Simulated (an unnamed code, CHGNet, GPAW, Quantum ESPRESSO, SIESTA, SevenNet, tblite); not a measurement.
# Running void in P4S5 (90 atoms) with SIESTA, part 2 of 2

Aim: run void in P4S5 (90 atoms) in SIESTA and see how near its forces come to a plane-wave reference.

Program: SIESTA 5.4.2; the method stands at each step. Banners, paths, timers and routine set-up lines are dropped from the logs unmarked, and long logs keep their key lines alone; longer cuts are marked. The potentials were converted by us to PSML.

So far. Step 3 (PBE, DZP, shift 0.04 Ry, mesh 300 Ry): Against the first run (33 %), the force difference from the reference is 39 %. Step 4 (BLYP, PBE potentials, DZP, shift 0.01 Ry, mesh 300 Ry): Against the first run (33 %), the force difference from the reference is 72 %; the model has changed, so this is no error of the program alone.

## 5. PBE, SZ, shift 0.01 Ry, mesh 300 Ry

Method: Kohn-Sham DFT, PBE, PseudoDojo 0.4.1 norm-conserving pseudopotentials (converted to PSML), numerical atomic orbitals (SZ), diagonalisation.

The input, input.fdf:

```
SystemLabel cell
NumberOfAtoms 90
NumberOfSpecies 2
%block ChemicalSpeciesLabel
  1 15 P
  2 16 S
%endblock ChemicalSpeciesLabel
LatticeConstant 1.0 Ang
%block LatticeVectors
  19.16700 0.00000 0.00000
  0.00000 10.96600 0.00000
  -5.72517 0.00000 11.92265
%endblock LatticeVectors
PAO.BasisSize SZ
PAO.EnergyShift 0.01 Ry
XC.Functional GGA
XC.Authors PBE
MeshCutoff 300 Ry
%block kgrid_Monkhorst_Pack
  1 0 0 0.0
  0 1 0 0.0
  0 0 1 0.0
%endblock kgrid_Monkhorst_Pack
SolutionMethod diagon
OccupationFunction FD
ElectronicTemperature 580 K
SCF.Mixer.Method Pulay
SCF.Mixer.Weight 0.05
SCF.Mixer.History 8
SCF.Mix Hamiltonian
MaxSCFIterations 300
SCF.DM.Tolerance 1e-04
SCF.H.Tolerance 1.0e-3 eV
WriteForces T
Write.HirshfeldPop T
Write.VoronoiPop T
Write.DM F
Write.H F
XML.Write F
AtomicCoordinatesFormat Fractional
%block AtomicCoordinatesAndAtomicSpecies
[... 90 atom lines left out: the same atoms as in the first run ...]
%endblock AtomicCoordinatesAndAtomicSpecies
```

Launch:

```bash
$ OMP_NUM_THREADS=1 siesta < input.fdf > output.txt
```

Log:

```text
Version         : 5.4.2
reinit: System Name:
reinit: System Label: cell
initatom: Reading input for the pseudopotentials and atomic orbitals ----------
Species number:   1 Atomic number:   15 Label: P
Species number:   2 Atomic number:   16 Label: S
Ground state valence configuration (from tables):   3s02  3p03  3d00  4f00
Ground state valence configuration (from tables):   3s02  3p04  3d00  4f00
---- Processing specs for species: P
GGA--PBE XC_GGA_X_PBE--XC_GGA_C_PBE pb
---- Processing specs for species: S
GGA--PBE XC_GGA_X_PBE--XC_GGA_C_PBE pb
[... lines left out ...]
stepf: Fermi-Dirac step function
        iscf     Eharris(eV)        E_KS(eV)     FreeEng(eV)     dDmax    Ef(eV) dHmax(eV)
[... lines left out ...]
SCF Convergence by DM+H criterion
[... lines left out ...]
SCF cycle converged after 29 iterations
[... lines left out ...]
   Max    7.266092
[... lines left out ...]
   Max    7.266092    constrained
Stress tensor Voigt[x,y,z,yz,xz,xy] (kbar):     -208.15     -184.80     -187.31        2.99       -2.02       -5.08
[... lines left out ...]
siesta: FreeEng =    -22366.422935
[... lines left out ...]
siesta:       Ion-ion =   -7348.590408
siesta:         Total =  -22366.097570
siesta:         Fermi =      -4.349706
siesta: Stress tensor (static) (eV/Ang**3):
siesta:    -0.129918   -0.003174   -0.001259
siesta:    -0.003174   -0.115345    0.001864
siesta:    -0.001259    0.001864   -0.116907
siesta: Cell volume =       2505.966029 Ang**3
siesta: Pressure (static):
siesta:                Solid            Molecule  Units
siesta:           0.00131484         -0.00003683  Ry/Bohr**3
siesta:           0.12072347         -0.00338194  eV/Ang**3
siesta:         193.42032689         -5.41847111  kBar
    Orbital volume contribution        =          20.386300 eV
    (Free)E + p_basis*V_orbitals       =      -22346.036634 eV
    (Free)Eharris+ p_basis*V_orbitals  =      -22346.036641 eV
Hirshfeld Atomic Populations:
Atom #   charge [q] valence [e]  Species
     1     0.056072    4.943928  P
     2     0.073190    4.926810  P
     3     0.060506    4.939494  P
[...]
9    -0.071390    6.071390  S
    10    -0.078421    6.078421  S
    11    -0.067852    6.067852  S
[...]
--------------------
 Total     0.000002
Voronoi Atomic Populations:
Atom #   charge [q] valence [e]  Species
[...]
81     0.071678    4.928322  P
    82     0.156577    4.843423  P
[...]
89    -0.071501    6.071501  S
    90    -0.126707    6.126707  S
--------------------
 Total     0.000002
```

Hardware: 1 thread of Intel Xeon 6975P-C (Granite Rapids), shared host.

Numbers from this run, and their distance from the reference:

| Item | Value |
| --- | --- |
| r.m.s. force component | 3.144 eV/Å |
| r.m.s. difference of force components | 3025 meV/Å |
| longest difference of force vectors | 6116 meV/Å |
| force difference over r.m.s. force | 492.6 % |
| slope of forces against the reference's | 1.475 |
| correlation of force components | 0.288 |
| pressure | 19.34 GPa |
| pressure difference | 18.21 GPa |

This is a coarse setting, run to see what it loses.

Against the first run (33 %), the force difference from the reference is 493 %, with 360 basis functions against 1170: the smaller basis costs accuracy.

## 6. The ladder

Differences are against the plane-wave reference, forces as r.m.s. over components; share is that over the reference's r.m.s. force, slope the least-squares factor from reference forces to these. Total energies of different programs have different zeros and aren't compared.

| run | Δ force, r.m.s. (meV/Å) | share (%) | slope | Δ pressure (GPa) | cores |
| --- | --- | --- | --- | --- | --- |
| reference | - | - | - | - | 4 |
| SIESTA PBE, DZP, shift 0.01 Ry, mesh 300 Ry | 204 | 33.2 | 1.010 | -0.576 | 2 |
| SIESTA PBE, DZP, shift 0.04 Ry, mesh 300 Ry (coarse) | 239 | 38.9 | 1.117 | -8.57 | 2 |
| SIESTA BLYP, PBE potentials, DZP, shift 0.01 Ry, mesh 300 Ry | 443 | 72.2 | 1.028 | 2.38 | 2 |
| SIESTA PBE, SZ, shift 0.01 Ry, mesh 300 Ry (coarse) | 3025 | 493 | 1.475 | 18.2 | 1 |

Rows marked coarse were listed beforehand as settings not expected to be converged; some can still land near the reference.

## 7. What came out

```json
{
  "nearest in forces": "SIESTA PBE, DZP, shift 0.01 Ry, mesh 300 Ry, 33 %"
}
```

**Reading.** The PBE run in local orbitals, coarse settings apart, differs by 33 % (SIESTA PBE, DZP, shift 0.01 Ry, mesh 300 Ry); basis, grid and potentials can all enter. Rows with another functional or a dispersion term differ by 72 % (SIESTA BLYP, PBE potentials, DZP, shift 0.01 Ry, mesh 300 Ry), which mixes the change of model with differences of basis and potentials, some of them made for another functional. Runs with settings chosen to be coarse differ by 39 % (SIESTA PBE, DZP, shift 0.04 Ry, mesh 300 Ry) to 493 % (SIESTA PBE, SZ, shift 0.01 Ry, mesh 300 Ry), their programs' other errors included. In pressure, SIESTA PBE, SZ, shift 0.01 Ry, mesh 300 Ry misses by +18.2 GPa, at the same functional. The reference's pressure holds the uncorrected Pulay stress of its 45 Ry basis, so small pressure differences, and their order, may be the reference's own error. The runs have no spin polarisation, so any moments at edges, vacancies or dangling bonds can't form. The electronic-structure runs sample only Γ, in a cell whose shortest periodic width is 11 Å, which is coarse for a cell with partly filled levels.

[Also dropped from logs without a mark: logging warnings of Python, and SIESTA's first energy breakdown and zero terms.]

[Logs are printed without paths, hosts, clocks, repeated set-up lines and the standing remarks that a program may print on its own settings, such as how far it seeks lower states.]

[Hosts, paths, dates, database ids (printed as entryN), source tags and the programs' standing remarks are cut or masked in the printed files.]

[This study's Quantum ESPRESSO runs used version 7.5.]
